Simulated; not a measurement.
**Bands by layer and vacuum level of the (111) face of fcc Ni (6-atom slab)**

Aim: the bands that angle-resolved photoemission would see on the (111) face of fcc Ni (6-atom slab), and the vacuum level.

What experiments report for this system:
- Work function, clean Ni(111): 5.27 eV (UPS secondary electron cut-off; sputtered and annealed single crystal). “Hybridization vs decoupling: influence of an h-BN interlayer on the physical properties of a lander-type molecule on Ni(111)”, 2020, pmc:7418096.
- Work function, clean Ni(111): 5.3 eV (earlier literature measurement; literature value cited for comparison). Quoted in “Quasi-free-standing monolayer hexagonal boron nitride on Ni”, 2018, arxiv:1810.08341.
- Work function, clean Ni(111): 5.35 eV (Literature experimental value quoted in the paper's theory part, without source or temperature). Quoted in “Observation of hydrogen-induced Dzyaloshinskii-Moriya interaction and reversible switching of magnetic chirality”, 2021, arxiv:2103.01166.

Calculated with an electronic-structure code; DFT, PBEsol, plane-wave PAW, scalar-relativistic; PAW set soft_1.

Report form: the programs' logs are mostly left out.

## 1. Starting point

It takes space group Fm-3m (No. 225, cubic). The conventional cell has a = 3.524 Å, b = 3.524 Å, c = 3.524 Å, α = 90.00°, β = 90.00°, γ = 90.00°. Nearest to Ni lie 12 Ni at 2.49 Å.

## 2. The crystal that the slab is cut from

The crystal itself, as given and without relaxation, is the reference for what the surface changes.

File input.yaml:

```yaml
crystal:
  lattice:
    - [0.0, 1.761935, 1.761935]
    - [1.761935, 0.0, 1.761935]
    - [1.761935, 1.761935, 0.0]
  atoms:
    - { symbol: Ni, position: [0.0, 0.0, 0.0], spin: 1.0 }
magnetization:
  spin_polarized: true
kpoints:
  mp_grid: { grid: [12, 12, 12] }
scf:
  occupations: { method: fermi_dirac, width: 0.05 }
  n_extra_bands: 4
hamiltonian:
  xc: pbesol
  pseudopotentials: { kind: paw, paw: { folder: soft_1 }, xc_functional: pbe }
output:
  forces: true
  stress: true
```

Command:

```
$ dft run input.yaml --threads 8 --pin off --max-ram 22528MiB --backend cpu --events-out ev --progress --plain --runs-dir out
```

Run time: 0.6 s. Hardware: 8 threads of Arm Neoverse V2, shared host; peak memory 0.28 GiB; 2.4 s of CPU time.

Numbers from this step:

- free energy: -5804.9668 eV
- energy at zero smearing: -5804.9597 eV
- smearing term TS: 0.01419 eV
- Fermi energy: 17.65 eV
- magnetization: 0.6881 μB
- absolute magnetization: 0.7775 μB
- site moments: 0.7263 μB
- symmetry operations: 48
- pressure: -10.11 GPa

At this lattice the functional leaves a pressure of -10.1 GPa, which narrows the bands against the functional's own equilibrium.

The run ends at a pressure of -10.11 GPa.

## 3. Relaxing the atoms

System of this step: Ni. The cell holds 6 atoms: 6 Ni. Cell: a = 2.492 Å, b = 2.492 Å, c = 23.173 Å, α = 90.0°, β = 90.0°, γ = 60.0°. It derives from Ni. How the cell was made: stoichiometric; both faces alike. Regions: L1, 1 atom (1 Ni); L2, 1 atom (1 Ni); L3, 1 atom (1 Ni); mid, 1 atom (1 Ni); rest, 2 atoms (2 Ni). Vacuum lies along c.

Levels and vacuum steps follow bond lengths, so the atoms are relaxed first. 2 atoms are held to stand for the bulk.

File input.yaml:

```yaml
crystal:
  lattice:
    - [2.491752373, 0.0, 0.0]
    - [1.2458761865, 2.157920855, 0.0]
    - [0.0, 0.0, 23.1725364654]
  atoms:
    - { symbol: Ni, position: [0.0, 0.0, 0.719495533], spin: 1.0 }
    - { symbol: Ni, position: [0.333333333, 0.333333333, 0.63169732], spin: 1.0 }
    - { symbol: Ni, position: [0.666666667, 0.666666667, 0.543899107], spin: 1.0 }
    - { symbol: Ni, position: [0.0, 0.0, 0.456100893], spin: 1.0 }
    - { symbol: Ni, position: [0.333333333, 0.333333333, 0.36830268], spin: 1.0 }
    - { symbol: Ni, position: [0.666666667, 0.666666667, 0.280504467], spin: 1.0 }
magnetization:
  spin_polarized: true
kpoints:
  mp_grid: { grid: [12, 12, 1] }
scf:
  occupations: { method: fermi_dirac, width: 0.05 }
  n_extra_bands: 8
hamiltonian:
  xc: pbesol
  pseudopotentials: { kind: paw, paw: { folder: soft_1 }, xc_functional: pbe }
output:
  forces: true
  write_potential: true
  volumetric_format: []
relax:
  f_tol: 0.03
  max_steps: 45
  constraints: [{ sites: [2, 3] }]
```

Wall time 12 s (8 threads); peak memory 0.79 GiB; 90 s of CPU time.

Relaxation path:

```csv
step,energy less that of the first step (eV),largest force component (eV/Å)
1,0.0000,0.5105
2,-0.0500,0.3010
3,-0.0725,0.0324
4,-0.0728,0.0015
```

The run keeps the 12 symmetry operations that it works with, so distortions that break them were not tested.

The atoms that moved most (Å):

```csv
atom,dx,dy,dz,length
Ni1,0.000,0.000,-0.151,0.151
Ni6,0.000,0.000,0.151,0.151
Ni5,0.000,0.000,0.064,0.064
Ni2,0.000,0.000,-0.064,0.064
```

Numbers from this step:

| Property | Result |
| --- | --- |
| free energy | -34828.2865 eV |
| energy at zero smearing | -34828.2405 eV |
| smearing term TS | 0.09198 eV |
| Fermi energy | 6.920 eV |
| magnetization | 3.947 μB |
| absolute magnetization | 4.533 μB |
| site moments | 0.7019, 0.7213, 0.6780, 0.6780, 0.7213, 0.7019 μB |
| symmetry operations | 12 |
| work function, upper face | 5.152 eV |
| work function, lower face | 5.152 eV |

The relaxation ends 12 meV an atom lower, with a largest force component of 0.0015 eV/Å on the free atoms.

## 4. Bands by layer

The main run: bands along the zone's path, each state's share in the top and middle regions, the DOS and the planar potential.

File input.yaml:

```yaml
crystal:
  lattice:
    - [2.491752373, 0.0, 0.0]
    - [1.2458761865, 2.157920855, 0.0]
    - [0.0, 0.0, 23.1725364654]
  atoms:
    - { symbol: Ni, position: [0.0, 0.0, 0.7129884864], spin: 1.0 }
    - { symbol: Ni, position: [0.3333333333, 0.3333333333, 0.6289462635], spin: 1.0 }
    - { symbol: Ni, position: [0.6666666667, 0.6666666667, 0.543899107], spin: 1.0 }
    - { symbol: Ni, position: [0.0, 0.0, 0.456100893], spin: 1.0 }
    - { symbol: Ni, position: [0.3333333333, 0.3333333333, 0.3710537365], spin: 1.0 }
    - { symbol: Ni, position: [0.6666666667, 0.6666666667, 0.2870115136], spin: 1.0 }
magnetization:
  spin_polarized: true
kpoints:
  mp_grid: { grid: [18, 18, 1] }
scf:
  occupations: { method: fermi_dirac, width: 0.05 }
  n_extra_bands: 8
hamiltonian:
  xc: pbesol
  pseudopotentials: { kind: paw, paw: { folder: soft_1 }, xc_functional: pbe }
output:
  forces: true
  write_potential: true
  volumetric_format: []
  dos:
    projected: true
    de: 0.05
    e_range: [-30, 12]
    method: { smearing: { sigma: 0.15, scheme: gaussian } }
  eigenstates:
    kpoints:
      - [-0.33333333, 0.33333333, 0.0]
      - [-0.36666667, 0.31666667, 0.0]
      - [-0.4, 0.3, 0.0]
      - [-0.43333333, 0.28333333, 0.0]
      - [-0.46666667, 0.26666667, 0.0]
      - [0.5, 0.25, 0.0]
      # [... 40 more points ...]
      - [-0.36666667, 0.26666667, 0.0]
      - [-0.35, 0.3, 0.0]
    e_range: [-8.0, 4.0]
    unfold:
      supercell_matrix: [[1, 0, 0], [0, 1, 0], [0, 0, 1]]
      layers:
        axis: 3
        edges: [0.114393, 0.413577, 0.413677, 0.586322, 0.586422, 0.885607]
```

Run time: 17 s. Hardware: 8 threads; peak memory 0.94 GiB.

This step gave:

```
free energy                                    : -34828.2975 eV
energy at zero smearing                        : -34828.2541 eV
smearing term TS                               : 0.08683 eV
Fermi energy                                   : 6.909 eV
magnetization                                  : 3.973 μB
absolute magnetization                         : 4.513 μB
site moments                                   : 0.7239, 0.7121, 0.6678, 0.6678, 0.7121, 0.7239 μB
zero of energy                                 : Fermi level
share of occupied states in no projected shell : 0.0224 of the occupied states in the window
DOS at the Fermi level                         : 10.62 states/eV/cell
work function, upper face                      : 5.167 eV
work function, lower face                      : 5.167 eV
```

A(k,E), total, spin up over k along the path and E. Zero: Fermi level.

Ten even steps from '0' (0.0 eV⁻¹) to '9' (22.1 eV⁻¹), each cell a mean:
```
000000000000000000000001000000
000000000000000000000000000000
000100000000000000000000000000
000000000000000000000000000000
000010000000010000000000000000
000001000000100000000111000000
443334422223332232246777765444
333333443355555333554222232333
222333345432222445432211222222
333222235665455665532222222333
222333444579997544333433332222
222333234321012332221111112222
443333321000000011211100011344
554221110000000000222211223345
001211001000000011011223233200
000010000110001100001222210000
000000000001110000001100000000
000000000000000000010000000000
000000000000000000000000000000
000000000000000000000000000000
000000000000000000000000000000
000000000000000000000000000000
```
Columns: k along the path (Å⁻¹) from 0 to 3.98; rows upwards: E (eV) from -7.7 to 2.24.

A(k,E), total, spin dn over k along the path and E. Zero: Fermi level.

Values in eV⁻¹, 12 rows by 16 columns, each cell a mean:
```
 0.1  1.8  1.1  0.9  0.8  0.9  0.1  0.3  1.4  0.8  0.6  0.8  1.9  1.4  0.2  0.1
 0.2  0.4  2.4  1.1  1.2  1.5  0.5  1.5  1.0  0.8  1.2  1.7  1.5  1.0  0.2  0.2
 6.4  5.6  5.9  6.4  4.0  4.6  6.4  4.7  4.1  4.4  7.6 11.3 11.6  9.1  7.0  6.9
 6.1  6.8  6.9  8.5  9.7  9.3  9.4  9.7  8.9 10.0  8.4  5.4  3.8  5.4  5.4  6.0
 4.8  5.2  4.8  6.5 11.2 14.3 16.4 15.3 12.7 10.7  8.7  7.1  6.9  6.1  6.5  5.0
 5.4  6.8  8.4  8.2  7.5  5.8  3.6  4.5  6.6  5.6  4.3  3.2  3.0  3.9  5.1  5.4
11.4  6.9  5.7  4.3  1.0  0.2  0.2  0.2  0.4  2.6  4.3  4.2  3.1  4.6  6.8 11.2
 0.6  3.7  2.3  1.5  2.0  0.9  0.2  0.4  1.7  2.0  2.4  3.6  6.1  5.6  4.3  0.8
 0.1  0.2  1.8  0.9  1.1  1.6  2.2  2.1  1.2  1.1  1.5  2.8  1.6  0.6  0.1  0.1
 0.0  0.1  0.6  1.4  0.9  1.2  1.0  1.1  0.7  1.0  1.6  0.2  0.1  0.1  0.1  0.0
 0.0  0.0  0.1  1.2  1.0  0.7  0.2  0.3  1.1  1.4  0.7  0.0  0.0  0.0  0.0  0.0
 0.0  0.0  0.0  0.3  1.3  0.7  1.1  0.9  0.7  1.0  0.0  0.0  0.0  0.0  0.0  0.0
```
Columns: k along the path (Å⁻¹) from 0 to 3.98; rows upwards: E (eV) from -7.7 to 2.24.

A(k,E), top over k along the path and E. Zero: Fermi level.

Values in eV⁻¹, 12 rows by 16 columns, each cell a mean:
```
0.0 1.0 0.7 0.6 0.7 0.6 0.0 0.2 1.0 0.5 0.5 0.4 1.2 1.0 0.2 0.0
0.1 0.4 1.2 0.6 0.6 1.1 0.3 1.0 0.7 0.6 0.6 1.0 0.9 0.7 0.1 0.1
2.3 2.0 2.8 2.7 1.8 2.0 3.3 2.3 1.8 1.8 3.1 4.5 4.6 3.3 2.4 2.4
4.2 4.2 4.4 5.2 5.3 5.1 5.6 5.5 4.9 5.4 5.7 5.9 5.1 5.3 4.6 4.2
4.0 4.4 4.2 5.1 7.4 8.2 8.4 8.2 7.8 7.2 5.9 4.0 3.8 3.9 4.3 4.1
4.4 4.6 5.4 5.5 5.9 6.9 6.6 6.8 6.4 5.3 4.0 3.5 3.2 3.5 3.6 4.3
5.9 4.6 4.2 3.6 2.1 1.0 0.4 0.7 1.6 2.5 2.8 2.2 1.7 2.6 4.3 5.8
2.8 3.4 2.3 1.6 1.3 0.4 0.1 0.2 0.8 1.7 2.2 2.9 3.8 3.7 3.8 2.9
0.1 0.3 1.4 0.8 0.9 1.4 1.5 1.5 1.2 0.8 1.2 2.1 1.8 1.3 0.3 0.1
0.0 0.0 0.4 1.0 0.5 0.7 0.8 0.8 0.6 0.7 1.1 0.2 0.1 0.1 0.0 0.0
0.0 0.0 0.0 0.7 0.7 0.4 0.2 0.2 0.7 1.0 0.4 0.0 0.0 0.0 0.0 0.0
0.0 0.0 0.0 0.1 0.9 0.5 0.7 0.6 0.6 0.6 0.0 0.0 0.0 0.0 0.0 0.0
```
Columns: k along the path (Å⁻¹) from 0 to 3.98; rows upwards: E (eV) from -7.7 to 2.24.

A(k,E), middle over k along the path and E. Zero: Fermi level.

Values in eV⁻¹, 12 rows by 16 columns, each cell a mean:
```
0.0 1.2 0.6 0.5 0.3 0.4 0.0 0.1 0.5 0.4 0.4 0.4 1.3 1.1 0.3 0.0
0.1 0.5 1.1 0.6 0.6 0.5 0.2 0.5 0.5 0.6 0.5 1.0 0.9 0.8 0.1 0.1
2.1 1.9 2.8 2.2 1.6 1.7 1.8 1.5 1.6 1.5 2.4 4.1 4.1 3.0 2.3 2.2
4.4 4.4 4.3 5.1 4.6 4.4 5.2 5.0 4.2 4.9 5.6 5.3 4.8 4.8 4.3 4.5
2.8 3.3 3.8 5.3 6.7 7.4 8.3 7.6 6.9 6.7 5.3 4.1 4.1 3.6 3.5 2.9
3.5 4.3 4.6 4.6 6.2 7.7 7.7 7.7 7.0 5.0 4.2 3.8 3.5 3.9 3.7 3.4
7.0 5.0 4.6 4.2 3.0 1.6 0.7 1.1 2.3 3.2 3.1 2.2 1.5 2.6 4.7 6.9
3.4 4.3 2.7 1.9 1.1 0.4 0.1 0.2 0.8 1.6 2.3 2.8 3.9 4.0 4.4 3.5
0.1 0.5 1.6 0.8 0.9 0.9 1.2 1.1 0.9 0.9 1.3 2.7 2.4 1.7 0.5 0.1
0.0 0.0 0.6 0.9 0.6 0.9 0.8 0.9 0.7 0.7 1.2 0.4 0.1 0.1 0.0 0.0
0.0 0.0 0.1 0.9 0.6 0.5 0.2 0.3 0.8 0.8 0.6 0.0 0.0 0.0 0.0 0.0
0.0 0.0 0.0 0.3 0.9 0.4 0.8 0.7 0.3 0.9 0.0 0.0 0.0 0.0 0.0 0.0
```
Columns: k along the path (Å⁻¹) from 0 to 3.98; rows upwards: E (eV) from -7.7 to 2.24.

Peaks of A(k,E) at the labelled points: for each region the eleven nearest the zero at most, each over 6 % of that point's highest, and the highest may be left out; weight and spread sum the levels within three half widths or 0.3 eV, so near peaks share levels. Peaks of the spectral function, the first 40 of 99 rows:

```csv
point,weight on,E (eV),A (1/eV),weight near the peak,rms spread of levels (eV)
K,total,-3.42,20.05,16,0.188
K,total,-3.24,43.44,12,0.109
K,total,-2.82,31.18,6,0.056
K,total,-2.18,31.09,8,0.066
K,total,-1.58,23.91,7,0.076
K,total,-1.44,22.28,9,0.135
K,total,-1.24,15.23,5,0.097
K,total,-0.82,33.35,11,0.106
K,total,-0.58,16,9,0.094
K,total,-0.04,17.8,6,0.067
K,total,0.08,21.73,6,0.067
K,top,-2.82,10.69,1.961,0.051
K,top,-2.28,8.591,2.962,0.068
K,top,-2.16,10.94,2.962,0.068
K,top,-1.6,10.94,2.505,0.067
K,top,-1.44,5.286,3.426,0.15
K,top,-1.24,6.56,1.458,0.091
K,top,-0.9,7.497,2.575,0.068
K,top,-0.82,9.155,3.52,0.121
K,top,-0.58,6.951,2.719,0.1
K,top,-0.04,6.484,2.039,0.067
K,top,0.08,6.715,2.039,0.067
K,middle,-3.52,8.049,6.388,0.231
K,middle,-3.24,15.65,4.962,0.135
K,middle,-3.14,9.823,3.983,0.066
K,middle,-2.82,9.802,2.077,0.063
K,middle,-2.68,4.747,2.077,0.063
K,middle,-2.2,10.28,2.076,0.053
K,middle,-1.44,11.71,2.148,0.06
K,middle,-1.26,2.192,2.084,0.054
K,middle,-0.82,15.04,3.96,0.064
K,middle,-0.04,4.835,1.922,0.066
K,middle,0.08,8.299,1.922,0.066
Γ,total,-2.18,29.18,12,0.144
Γ,total,-2.02,18.98,13,0.178
Γ,total,-1.76,36.7,15,0.156
Γ,total,-1.66,32.08,18,0.174
Γ,total,-1.38,39.57,14,0.131
Γ,total,-0.98,16.15,10,0.22
Γ,total,-0.68,40.08,10,0.069
```

The DOS has structure finer than the step of the table below, so its rows give means over 1 eV, whole bins alone (the curve runs from -10.9 to 4.42 eV). Peaks (eV: height): total -1.6: 17.7, -0.7: 19.6, 0.1: 11.8; Ni 3d -1.6: 16.8, -0.7: 19.1, 0.1: 11.1; Ni 4s -7.2: 0.842, -6.5: 0.918, -4.5: 1.44, 1.6: 0.933; Ni 4p* -2.2: 0.468, 1.6: 0.612, 3.1: 1.04.

* holds the states left over by the projection beside any projected weight of its own. DOS against E, zero at the Fermi level; means over each step; values in states/eV/cell:

```csv
E (eV),total,Ni 3d,Ni 4s,Ni 4p*
-10,0,0,0,0
-9,0.124,2.4e-4,0.122,9.7e-4
-8,0.438,0.00599,0.424,0.00754
-7,0.674,0.0371,0.619,0.0179
-6,1.06,0.171,0.860,0.0341
-5,2.74,1.46,1.21,0.0708
-4,7.44,6.30,0.945,0.190
-3,10.5,9.78,0.317,0.367
-2,15.4,14.5,0.477,0.432
-1,16.6,16.0,0.371,0.258
0,9.29,8.63,0.477,0.179
1,2.08,1.09,0.662,0.330
2,1.88,0.595,0.713,0.574
3,1.77,0.356,0.578,0.835
```

This run's widths, added to any smearing of the DOS itself: Gaussian 0.6 eV, Lorentzian 0.05 eV plus 0.05 an eV of depth. Intensity against binding energy, zero at the Fermi level; values in % of the maximum within 13 eV:

```csv
binding energy (eV),21.2 eV,100 eV,1486.7 eV,8047.8 eV
-1.0,1.17,1.16,1.19,1.35
-0.5,4.12,4.10,4.18,4.32
0.0,33.2,33.1,33.5,33.4
0.5,83.3,83.1,83.6,68.5
1.0,99.4,99.4,99.3,76.8
1.5,96.9,96.8,96.7,80.8
2.0,90.1,89.3,90.0,79.9
2.5,78.2,76.5,78.3,69.0
3.0,61.1,59.0,61.4,57.2
3.5,51.1,48.9,52.4,65.7
4.0,39.7,37.5,42.8,87.5
4.5,24.7,22.6,29.0,99.9
5.0,12.1,10.5,16.3,90.1
5.5,5.75,4.51,9.31,74.6
6.0,3.37,2.38,6.37,62.0
6.5,2.27,1.46,4.85,52.8
7.0,1.67,0.987,3.91,45.3
7.5,1.23,0.692,3.02,36.2
8.0,0.941,0.512,2.41,29.5
8.5,0.683,0.382,1.73,20.9
9.0,0.443,0.280,1.01,11.3
9.5,0.278,0.211,0.500,4.55
10.0,0.205,0.172,0.308,2.16
10.5,0.168,0.146,0.233,1.39
```

Maxima picked by a test of local sharpness, so broad peaks and shoulders can be missing; peaks within 0.45 eV of a curve's cut are left out. Valence peaks, by row:

```csv
photon energy (eV),binding energy (eV),height (% of the maximum within 13 eV),main shell,its share (%)
21.2,0.9,100,Ni 3d,98.52
100,0.9,100,Ni 3d,99.84
1487,0.9,100,Ni 3d,97.78
8048,4.5,100,Ni 4s,88.48
8048,1.7,81.66,Ni 3d,54.74
```

The planar mean, electrostatic potential oscillates, so the rows of the table below give means over windows of 1.96 Å about each position, cut where the curve ends. Its maxima inside the range that stand out by 2 % of the span (Å: eV): 6.7: -8.30, 7.7: -1.13, 8.5: -8.47, 9.6: -0.808, 10.6: -8.39, 11.6: -0.133, 12.6: -8.39, 13.6: -0.808, 14.6: -8.47, 15.5: -1.13, 16.5: -8.30. Its minima: 6.4: -8.84, 7.0: -8.84, 8.3: -9.07, 9.0: -8.96, 10.3: -8.97, 10.9: -8.97, 12.3: -8.97, 12.9: -8.97, 14.2: -8.96, 14.9: -9.07, 16.2: -8.84, 16.8: -8.84.

From the Fermi level. Table of planar mean, electrostatic potential by z; means over each step:

z (Å), planar mean, electrostatic potential (eV) and a bar from the least value:
```
     0.98       5.17 ##############################
     2.94       5.16 ##############################
     4.90       3.85 ###########################
     6.86      -6.27 #
     8.82      -6.45 
    10.78      -6.21 #
    12.74      -6.36 
    14.70      -6.48 
    16.66      -5.83 ##
    18.62       4.67 #############################
    20.58       5.16 ##############################
    22.54       5.17 ##############################
```

Shapes are the site's partial DOS without matrix elements, which overweights lines from ligand s bands. The intensity, Ni L-alpha by emission energy less the core level's binding energy, zero at the Fermi level; read off at these points:

```csv
emission energy less the core level's binding energy (eV),"intensity, Ni L-alpha (% of the unpolarised maximum)"
-10.50,0.579
-10.00,0.665
-9.50,0.773
-9.00,0.914
-8.50,1.10
-8.00,1.37
-7.50,1.77
-7.00,2.39
-6.50,3.40
-6.00,5.22
-5.50,8.92
-5.00,16.4
-4.50,28.6
-4.00,42.8
-3.50,55.7
-3.00,68.2
-2.50,82.4
-2.00,93.6
-1.50,99.4
-1.27,100.0
-1.00,98.0
-0.50,79.2
0.00,43.6
0.50,17.0
1.00,7.28
```

Shapes are the site's partial DOS without matrix elements, which overweights lines from ligand s bands. Emission peaks, by row:

```csv
line,energy (eV),height (%)
Ni L-alpha,-1.3,100
```

Recipe: projected DOS times atomic cross section and asymmetry factor (linear light, 0° from the polarisation), occupied states only, Fermi edge at 300 K, a Lorentzian width of 0.05 eV growing by 0.05 eV per eV of binding energy, and a resolution of 0.6 eV. Each atom is damped by exp[−depth/(λ cos θ)], θ = 0° from the normal, λ from the universal curve. Curves are cut 10 eV under the photon energy, above any shell that the free atom's threshold puts out of reach, or at the lower edge of the window: 10.9 eV at 21.2 eV, 10.9 eV at 100 eV, 10.9 eV at 1486.7 eV and 10.9 eV at 8047.8 eV. A star in tables and legends marks shells that hold the states left over by the projection (2.2 % of the filled ones), a stand-in for orbitals that the files don't project on. Matrix elements of the solid and inelastic losses aren't modelled, nor non-dipole terms, which matter above 3 keV.

Share of each shell in the spectrum's area (%), by photon energy:

```csv
shell,21.2 eV,100 eV,1486.7 eV,8047.8 eV
Ni 4s,2.2,0.6,7.9,71.3
Ni 4p*,1.6,0.0,0.4,0.9
Ni 3d,96.2,99.4,91.6,27.9
```

Regions along c: top from 13.6 to 20.5 Å, middle from 9.6 to 13.6 Å.

The largest force component on a free atom is 0.010 eV/Å, so the atoms are at rest for these settings too. At the Fermi level the DOS is 10.62 states/eV a cell, and on the broadened curves Ni 3d holds 95 % of the total there.

[end of part 1 of 2]

[Logs are printed without paths, hosts, clocks, repeated set-up lines and the standing remarks that a program may print on its own settings, such as how far it seeks lower states.]

[Hosts, paths, dates, database ids (printed as entryN), source tags and the programs' standing remarks are cut or masked in the printed files.]

[Maps of the electrostatic potential energy from the program leave out the sawtooth potential of an applied field or a dipole correction, so their vacuum need not be flat; work functions include it.]
